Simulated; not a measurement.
## Si3N4 (Fd-3m): G0W0 under other settings

A base run on Si3N4 (Fd-3m), then changed inputs.

Program: an electronic-structure code. Level of theory: G0W0 on PBE, plane waves, PAW; PAW set soft_1. Results are calculated unless marked as measured.

## (1) Starting point

Symmetry: Fd-3m, No. 227, cubic system. The conventional cell has a = 7.787 Å, b = 7.787 Å, c = 7.787 Å, α = 90.00°, β = 90.00°, γ = 90.00°. Si has 6 N at 1.89 Å nearest. Nearest to Si lie 4 N at 1.79 Å. N has 4 Si at 1.79 to 1.89 Å nearest. Farther neighbours and most contacts between anions are not listed.

Coordinates:

```cif
data_structure
_symmetry_space_group_name_H-M 'P 1'
_symmetry_Int_Tables_number 1
_cell_length_a 5.5065
_cell_length_b 5.5065
_cell_length_c 5.5065
_cell_angle_alpha 60.000
_cell_angle_beta 60.000
_cell_angle_gamma 60.000
_cell_volume 118.07
loop_
_atom_site_label
_atom_site_type_symbol
_atom_site_fract_x
_atom_site_fract_y
_atom_site_fract_z
_atom_site_occupancy
Si1 Si 0.12500 0.12500 0.62500 1
Si2 Si 0.12500 0.62500 0.12500 1
Si3 Si 0.62500 0.12500 0.12500 1
Si4 Si 0.12500 0.12500 0.12500 1
Si5 Si 0.75000 0.75000 0.75000 1
Si6 Si 0.50000 0.50000 0.50000 1
N7 N 0.36756 0.36756 0.36756 1
N8 N 0.35269 0.88244 0.88244 1
N9 N 0.88244 0.88244 0.35269 1
N10 N 0.88244 0.35269 0.88244 1
N11 N 0.36756 0.36756 0.89731 1
N12 N 0.36756 0.89731 0.36756 1
N13 N 0.88244 0.88244 0.88244 1
N14 N 0.89731 0.36756 0.36756 1
```

The cell and positions are those that the Materials Project relaxed with its own functionals (PBE, PBE+U or r2SCAN), kept fixed. This is not the form that Si3N4 usually takes at ambient conditions.

## (2) The base run: 2×2×2 mesh, 268 empty bands, screening to 100 eV, PAW set soft_1 files

G0W0 replaces the xc potential by the self-energy, built once from these orbitals. Only a window of levels is corrected, while the sums run over the empty bands that the input names. This step takes PAW set soft_1 files.

The input, input.yaml:

```yaml
crystal:
  lattice:
    - [0.0, 3.893718, 3.893718]
    - [3.893718, 0.0, 3.893718]
    - [3.893718, 3.893718, 0.0]
  atoms:
    - { symbol: Si, position: [0.125, 0.125, 0.625] }
    - { symbol: Si, position: [0.125, 0.625, 0.125] }
    - { symbol: Si, position: [0.625, 0.125, 0.125] }
    - { symbol: Si, position: [0.125, 0.125, 0.125] }
    - { symbol: Si, position: [0.75, 0.75, 0.75] }
    - { symbol: Si, position: [0.5, 0.5, 0.5] }
    - { symbol: "N", position: [0.367563, 0.367563, 0.367563] }
    - { symbol: "N", position: [0.352689, 0.882437, 0.882437] }
    - { symbol: "N", position: [0.882437, 0.882437, 0.352689] }
    - { symbol: "N", position: [0.882437, 0.352689, 0.882437] }
    - { symbol: "N", position: [0.367563, 0.367563, 0.897311] }
    - { symbol: "N", position: [0.367563, 0.897311, 0.367563] }
    - { symbol: "N", position: [0.882437, 0.882437, 0.882437] }
    - { symbol: "N", position: [0.897311, 0.367563, 0.367563] }
kpoints:
  mp_grid: { grid: [2, 2, 2] }
hamiltonian:
  xc: pbe
  pseudopotentials: { kind: paw, paw: { folder: soft_1 } }
scf:
  occupations: { method: fixed }
gw:
  n_empty_bands: 268
  ecut_chi: 100
  qp_bands: [v4, c4]
  qp_kpoints: band_edges
  screening: { model: contour_deformation }
```

The run is started by

```sh
$ dft run input.yaml --threads 2 --pin off --max-ram 92160MiB --backend cuda --events-out ev --progress --plain --runs-dir out --devices 1 --max-vram 13GiB
```

Numbers of over 12 decimals in the logs are rounded to 6 here.

Output:

```text
GPUs: using 1 of 1 available (devices: 1).
Engine: dft, x86_64-unknown-linux-gnu
Pseudopotentials: kind: paw
Pseudopotential: Si, paw, valence charge 4, recommended cutoff 420 eV (normal), soft_1/Si.paw
Pseudopotential: N, paw, valence charge 5, recommended cutoff 420 eV (normal), soft_1/N.paw
Functional definition: PBE
  parameter kappa = 0.804
  parameter beta = 0.066725
  exchange = pbe_x(kappa = kappa, mu = beta*pi^2/3)
  correlation = pbe_c(beta = beta)
device memory: the entry about to start is reckoned to put 1.7 GiB on a device that reports 35.4 GiB free (of which the cap on the GPU budget leaves the run 13.0 GiB)
GPU FFT provider: cuFFT
GPU libraries: cuBLAS 13.8.2, cuFFT 12.4.0, cuSOLVER 12.3.4
Crystal: 14 atoms, lattice volume = 118.066 Å³
Basis set: ecut = 420 eV, 2277 PW (Γ)
Bands: 46, of which v1, the nominal top of the filled ones, is band 32 counted from 1 (31 counted from 0)
Symmetry: 48 space group operations
Space group: Fd-3m (ITA 227), of the structure as read, at distance tolerance 4.9e-5 Å
k-points: 3 of 8
Non-local potential: Si, projectors of the file, l = 0: 2, l = 1: 2, l = 2: 1
Non-local potential: N, projectors of the file, l = 0: 2, l = 1: 2, l = 2: 1
PAW form: soft (Blöchl's): semilocal exchange-correlation on the pseudo side does not see the compensation charge
PAW one-centre angular grid: Si, 110 points (default); XC on 64 Gauss nodes
PAW one-centre angular grid: N, 110 points (default); XC on 64 Gauss nodes
Initial density: superposition of atomic densities (chi_scale 0.1, normalization cell, long waves kept (reshape's long-wave potential 0.00 eV rms))
Initial wavefunctions: pseudopotential atomic-orbital guess
GPU buffer pool allocated for 64000 grid points (all kernels)
GPU transforms: local potential and band sums: pruned to the plane-wave sphere, on 40×40×40
Functional: x = pbe(κ = 0.804, μ = 0.219515), c = pbe(β = 0.066725)
SCF iter   1: F=—  HF=-6907.929516 eV  |F-HF|=—  |Δ(HF+E_count)|=         —  Δρ=1.53e-1  dr2=2.86e1  ethr=3.10e-3  ⟨swp⟩=4.7  Hψ=571  notcnv=0  defer=29
preconditioner: auto → Resta (q_TF=auto, 2.464 Å⁻¹)  ε∞=3.9  [insulator: Δε(μ)=5.373 eV  Ē_g=15.963 eV  n_scr=26 (ndim 8)  ℏωp=27.3 eV  f_vac=0.000  ε∞_Penn≈3.9]
SCF iter   2: F=—  HF=-6899.399720 eV  |F-HF|=—  |Δ(HF+E_count)|=    8.53e0  Δρ=5.13e-2  dr2=2.05e0  ethr=3.10e-3  ⟨swp⟩=4.0  Hψ=367  notcnv=0  defer=30
SCF iter   3: F=—  HF=-6899.108905 eV  |F-HF|=—  |Δ(HF+E_count)|=   2.91e-1  Δρ=2.47e-2  dr2=3.79e-1  ethr=3.10e-3  ⟨swp⟩=3.0  Hψ=186  notcnv=0  defer=34
SCF iter   4: F=—  HF=-6899.107030 eV  |F-HF|=—  |Δ(HF+E_count)|=   1.88e-3  Δρ=1.85e-3  dr2=3.91e-3  ethr=5.93e-4  ⟨swp⟩=2.0  Hψ=127  notcnv=0  defer=34
[...]
NSCF: frozen V_eff on 1 k-points
device memory: the entry about to start is reckoned to put 0.7 GiB on a device that reports 27.9 GiB free (of which the cap on the GPU budget leaves the run 13.0 GiB)
NSCF: frozen V_eff on 1 k-points
SCF converged after 8 iterations
Free energy (F): -6899.110438 eV
Harris-Foulkes:  -6899.110438 eV  (|F-HF|=4.68e-9)
Internal energy: -6899.110438 eV  (E = F + TS)
E sigma→0 (E₀):  -6899.110438 eV
Fermi energy:    10.987221 eV
--- Per-component energies (eV) ---
  E_band       = 274.227904
  E_kinetic    = 1344.792828
  E_local      = -1365.260133  (includes V_loc(G=0)·N_el)
  E_nonlocal   = 397.631507
  E_hartree    = 493.482411
  E_xc         = -831.856947
  E_vxc        = -914.178375  (∫ρ·V_xc dr)
  E_paw        = -4097.066404  (= ΣΔE_a)
  E_vpaw       = -175.729956  (= ΣTr[D̂ρ^β])
  E_aug_tail   = 0.007572  (compensation charges beyond the density's cutoff)
  E_ewald      = -2840.841273
  E_smearing   = -0.000000  (= −TS)
  E_closure    = -0.000000  (closes the sum)
  Σ components = -6899.110438   (vs F -6899.110438, Δ=0.00e0)
--- Band table (eV) ---
  k-point 0: bands = [... 28 lower, 10.8744, 10.9872, 10.9872, 10.9872, 14.3199, 14.3199, 14.3199, 15.8665, ... 10 higher]
  k-point 1: bands = [... 28 lower, 10.5526, 10.5526, 10.6951, 10.6951, 15.9026, 16.7392, 16.7392, 17.2126, ... 10 higher]
  k-point 2: bands = [... 28 lower, 9.9248, 9.9248, 10.6039, 10.6039, 17.6042, 17.6042, 17.9414, 17.9414, ... 10 higher]
--- G₀W₀: contour deformation, 6 samples at zero and on the imaginary axis and 1 off it, 8 q-points, 268 empty bands' worth ---
  eigenvalues of the whole cell's RPA ε∞ on this k-mesh (on a slab, of 1 + 4πα/V) = 6.2225, 6.2225, 6.2225; static W/v taken at q = 0 is 0.160708
  bands read: the sum over 300 bands ends inside a degenerate multiplet in 2 slots, whose members it reads at an even weight; the widest, k=0: bands 300 to 302 (counted from 1) at 1/3 each
  gw.qp_kpoints: band_edges: 3 of 3 stored k-points solved, in 1 pass; an edge of the gap read off the rows below is read off those points alone
    ik  band        ε_KS         Σx   Σc(E_QP)       V_xc       Z   E_QP_lin       E_QP  E_QP is
     0    29     10.8744   -22.3126     3.6128   -18.2072  0.7993    10.3802    10.3818  root
     0    30     10.9872   -22.6892     3.5309   -18.6949  0.8012    10.5225    10.5239  root
     0    31     10.9872   -22.6892     3.5309   -18.6949  0.8012    10.5225    10.5239  root
     0    32     10.9872   -22.6892     3.5309   -18.6949  0.8012    10.5225    10.5239  root
     0    33     14.3199    -8.3543    -4.3583   -13.3680  0.8325    14.9777    14.9753  root
     0    34     14.3199    -8.3543    -4.3583   -13.3680  0.8325    14.9777    14.9753  root
     0    35     14.3199    -8.3543    -4.3583   -13.3680  0.8325    14.9777    14.9753  root
     0    36     15.8665    -9.1754    -4.7276   -14.8524  0.8271    16.8215    16.8160  root
[...]
2    33     17.6042    -7.9161    -5.0052   -13.7898  0.8192    18.4785    18.4726  root
     2    34     17.6042    -7.9161    -5.0052   -13.7898  0.8192    18.4785    18.4726  root
     2    35     17.9414    -8.9824    -4.7161   -14.6343  0.8142    18.8842    18.8772  root
     2    36     17.9414    -8.9824    -4.7161   -14.6343  0.8142    18.8842    18.8772  root
```

Wall time 11 s (1 × NVIDIA H100 80GB HBM3 (shared by 6 runs) with 2 threads of AMD EPYC 7R13 (Zen 3), shared host); peak memory 1.1 GiB.

Numbers from this step:

```
bands summed                                 : 300
RPA ε∞ on this mesh (eigenvalues)            : 6.222, 6.222, 6.222
plane waves in the screening matrix          : 283
q-points in the mesh                         : 8
G0W0 gap on the mesh                         : 4.451 eV
k of the valence top                         : 0, 0, 0
k of the conduction bottom                   : 0, 0, 0
starting gap on the mesh                     : 3.333 eV
Z at the valence top                         : 0.8012
Z at the conduction bottom                   : 0.8325
least direct G0W0 gap on the computed points : 4.451 eV
```

The gap on the mesh goes from 3.33 eV to 4.45 eV, a correction of +1.12 eV. Between the two edge states, bare exchange in place of the xc potential would open the gap by 9.01 eV, and correlation takes back 7.89 eV.

## (3) Variant: norm-conserving files, smooth pair densities

This step: G0W0 on PBE, plane waves, norm-conserving pseudopotentials.

input.yaml: that of step 2 with these lines changed.

```diff
@@ -24,3 +24,3 @@
   xc: pbe
-  pseudopotentials: { kind: paw, paw: { folder: soft_1 } }
+  pseudopotentials: { kind: nc }
 scf:
@@ -28,4 +28,4 @@
 gw:
-  n_empty_bands: 268
-  ecut_chi: 100
+  n_empty_bands: 191
+  ecut_chi: 80
   qp_bands: [v4, c4]
@@ -33 +33,2 @@
   screening: { model: contour_deformation }
+  pair_densities: pseudo
```

Output:

```text
GPUs: using 1 of 1 available (devices: 1).
[...]
GPU FFT provider: cuFFT
GPU libraries: cuBLAS 13.8.2, cuFFT 12.4.0, cuSOLVER 12.3.4
Crystal: 14 atoms, lattice volume = 118.066 Å³
Basis set: ecut = 1240 eV, 11647 PW (Γ)
Bands: 46, of which v1, the nominal top of the filled ones, is band 32 counted from 1 (31 counted from 0)
Symmetry: 48 space group operations
[...]
k-points: 3 of 8
[...]
GPU buffer pool allocated for 262144 grid points (all kernels)
[...]
SCF iter   1: F=—  HF=-3068.170272 eV  |F-HF|=—  |Δ(HF+E_count)|=         —  Δρ=1.60e-1  dr2=2.99e1  ethr=3.10e-3  ⟨swp⟩=5.3  Hψ=557  notcnv=0  defer=29
[...]
SCF iter   8: F=-3059.183479 eV  HF=-3059.183479 eV  |F-HF|=1.24e-8  |Δ(HF+E_count)|=   3.47e-8  Δρ=3.93e-6  dr2=2.34e-8  ethr=1.56e-10  ⟨swp⟩=20.3  Hψ=947  notcnv=0
SCF 1 converged in 8 iterations: F = -3059.183479 eV  dr2 = 2.34e-8
[...]
0    29     10.8911   -21.6587     3.8153   -17.5769  0.8009    10.6242    10.6247  root
     0    30     11.0100   -21.7321     3.7490   -17.7189  0.8027    10.7453    10.7458  root
     0    31     11.0100   -21.7321     3.7490   -17.7189  0.8027    10.7453    10.7458  root
     0    32     11.0100   -21.7321     3.7490   -17.7189  0.8027    10.7453    10.7458  root
     0    33     14.3298    -6.4880    -4.2762   -11.3615  0.8323    14.9291    14.9271  root
     0    34     14.3298    -6.4880    -4.2762   -11.3615  0.8323    14.9291    14.9271  root
     0    35     14.3298    -6.4880    -4.2762   -11.3615  0.8323    14.9291    14.9271  root
     0    36     15.8730    -7.1587    -4.6334   -12.6978  0.8274    16.7837    16.7787  root
[...]
2    33     17.6145    -6.3692    -4.8985   -12.0798  0.8191    18.4318    18.4266  root
     2    34     17.6145    -6.3692    -4.8985   -12.0798  0.8191    18.4318    18.4266  root
     2    35     17.9498    -7.7104    -4.5769   -13.2927  0.8145    18.9634    18.9551  root
     2    36     17.9498    -7.7104    -4.5769   -13.2927  0.8145    18.9634    18.9551  root
[key lines of the parts left out:]
SCF converged after 8 iterations
Free energy (F): -3059.183479 eV
Fermi energy:    11.009969 eV
```

Run time: 8.9 s. Hardware: 1 × NVIDIA H100 80GB HBM3 (shared by 6 runs) with 2 threads; peak memory 1.2 GiB; 8.9 s of CPU time.

The G0W0 gap on the mesh is 4.181 eV.

Against the base:

| setting | base | variant |
| --- | --- | --- |
| files | PAW set soft_1 | norm-conserving |
| empty bands | 268 | 191 |
| screening cutoff (eV) | 100 | 80 |
| pair densities | - | pseudo |

| quantity | variant | base |
| --- | --- | --- |
| starting gap on the mesh | 3.320 | 3.333 |
| G0W0 gap on the mesh | 4.181 | 4.451 |
| least direct G0W0 gap on the computed points | 4.181 | 4.451 |
| Z at the valence top | 0.803 | 0.801 |
| Z at the conduction bottom | 0.832 | 0.832 |

## (4) Variant: wider window of levels

This step: G0W0 on PBE, plane waves, PAW; PAW set soft_1.

input.yaml: that of step 3 with these lines changed.

```diff
@@ -24,3 +24,3 @@
   xc: pbe
-  pseudopotentials: { kind: nc }
+  pseudopotentials: { kind: paw, paw: { folder: soft_1 } }
 scf:
@@ -28,7 +28,6 @@
 gw:
-  n_empty_bands: 191
-  ecut_chi: 80
-  qp_bands: [v4, c4]
-  qp_kpoints: band_edges
+  n_empty_bands: 268
+  ecut_chi: 100
+  qp_bands: [v8, c6]
+  qp_kpoints: [[0, 0, 0]]
   screening: { model: contour_deformation }
-  pair_densities: pseudo
```

Output:

```text
GPUs: using 1 of 1 available (devices: 1).
[...]
GPU FFT provider: cuFFT
GPU libraries: cuBLAS 13.8.2, cuFFT 12.4.0, cuSOLVER 12.3.4
Crystal: 14 atoms, lattice volume = 118.066 Å³
Basis set: ecut = 420 eV, 2277 PW (Γ)
Bands: 46, of which v1, the nominal top of the filled ones, is band 32 counted from 1 (31 counted from 0)
Symmetry: 48 space group operations
[...]
k-points: 3 of 8
[...]
GPU buffer pool allocated for 64000 grid points (all kernels)
[...]
SCF iter   1: F=—  HF=-6907.929516 eV  |F-HF|=—  |Δ(HF+E_count)|=         —  Δρ=1.53e-1  dr2=2.86e1  ethr=3.10e-3  ⟨swp⟩=4.7  Hψ=571  notcnv=0  defer=29
[...]
SCF iter   8: F=-6899.110438 eV  HF=-6899.110438 eV  |F-HF|=4.68e-9  |Δ(HF+E_count)|=   1.35e-7  Δρ=2.23e-6  dr2=4.41e-9  ethr=1.56e-10  ⟨swp⟩=17.0  Hψ=821  notcnv=0
SCF 1 converged in 8 iterations: F = -6899.110438 eV  dr2 = 4.41e-9
[...]
0    26     10.2548   -22.0999     3.6728   -17.8815  0.7980     9.7071     9.7092  root
     0    27     10.8744   -22.3126     3.6128   -18.2072  0.7993    10.3802    10.3818  root
     0    28     10.8744   -22.3126     3.6128   -18.2072  0.7993    10.3802    10.3818  root
     0    29     10.8744   -22.3126     3.6128   -18.2072  0.7993    10.3802    10.3818  root
     0    30     10.9872   -22.6892     3.5309   -18.6949  0.8012    10.5225    10.5239  root
     0    31     10.9872   -22.6892     3.5309   -18.6949  0.8012    10.5225    10.5239  root
     0    32     10.9872   -22.6892     3.5309   -18.6949  0.8012    10.5225    10.5239  root
     0    33     14.3199    -8.3543    -4.3583   -13.3680  0.8325    14.9777    14.9753  root
     0    34     14.3199    -8.3543    -4.3583   -13.3680  0.8325    14.9777    14.9753  root
     0    35     14.3199    -8.3543    -4.3583   -13.3680  0.8325    14.9777    14.9753  root
     0    36     15.8665    -9.1754    -4.7276   -14.8524  0.8271    16.8215    16.8160  root
     0    37     16.9413   -11.0736    -4.8827   -17.0877  0.8182    18.0811    18.0726  root
     0    38     17.7926   -10.5049    -4.9162   -16.4324  0.8203    18.8111    18.8040  root
[key lines of the parts left out:]
SCF converged after 8 iterations
Free energy (F): -6899.110438 eV
Fermi energy:    10.987221 eV
```

The job ended after 6 s (1 × NVIDIA H100 80GB HBM3 (shared by 6 runs) with 2 threads; peak memory 1.1 GiB).

Absolute levels on the run's own zero. QP, by row:

| k index | band | KS (eV) | Sigma_x (eV) | Sigma_c (eV) | Vxc (eV) | Z | QP linearised (eV) | QP (eV) | source | doubts |
| --- | --- | --- | --- | --- | --- | --- | --- | --- | --- | --- |
| 0 | 25 | 10.25 | -22.1 | 3.673 | -17.88 | 0.798 | 9.707 | 9.709 | root |  |
| 0 | 26 | 10.25 | -22.1 | 3.673 | -17.88 | 0.798 | 9.707 | 9.709 | root |  |
| 0 | 27 | 10.87 | -22.31 | 3.613 | -18.21 | 0.7993 | 10.38 | 10.38 | root |  |
| 0 | 28 | 10.87 | -22.31 | 3.613 | -18.21 | 0.7993 | 10.38 | 10.38 | root |  |
| 0 | 29 | 10.87 | -22.31 | 3.613 | -18.21 | 0.7993 | 10.38 | 10.38 | root |  |
| 0 | 30 | 10.99 | -22.69 | 3.531 | -18.69 | 0.8012 | 10.52 | 10.52 | root |  |
| 0 | 31 | 10.99 | -22.69 | 3.531 | -18.69 | 0.8012 | 10.52 | 10.52 | root |  |
| 0 | 32 | 10.99 | -22.69 | 3.531 | -18.69 | 0.8012 | 10.52 | 10.52 | root |  |
| 0 | 33 | 14.32 | -8.354 | -4.358 | -13.37 | 0.8325 | 14.98 | 14.98 | root |  |
| 0 | 34 | 14.32 | -8.354 | -4.358 | -13.37 | 0.8325 | 14.98 | 14.98 | root |  |
| 0 | 35 | 14.32 | -8.354 | -4.358 | -13.37 | 0.8325 | 14.98 | 14.98 | root |  |
| 0 | 36 | 15.87 | -9.175 | -4.728 | -14.85 | 0.8271 | 16.82 | 16.82 | root |  |
| 0 | 37 | 16.94 | -11.07 | -4.883 | -17.09 | 0.8182 | 18.08 | 18.07 | root |  |
| 0 | 38 | 17.79 | -10.5 | -4.916 | -16.43 | 0.8203 | 18.81 | 18.8 | root |  |

Against the base:

| setting | base | variant |
| --- | --- | --- |
| levels asked | v4 to c4 | v8 to c6 |
| points asked | band edges | [[0, 0, 0]] |

[end of part 1 of 2]

[Paths, hosts, dates, memory and timing lines, banners, echoed tables and standing remarks are left out of the program output.]

[Logs are printed without paths, hosts, clocks, repeated set-up lines and the standing remarks that a program may print on its own settings, such as how far it seeks lower states.]

[Runs of the session that timed out or met a known fault of the program may be left out.]

[Cells called generated may have been cut or substituted from an entry of the Crystallography Open Database or the Materials Project.]

[Hosts, paths, dates, database ids (printed as entryN), source tags and the programs' standing remarks are cut or masked in the printed files.]
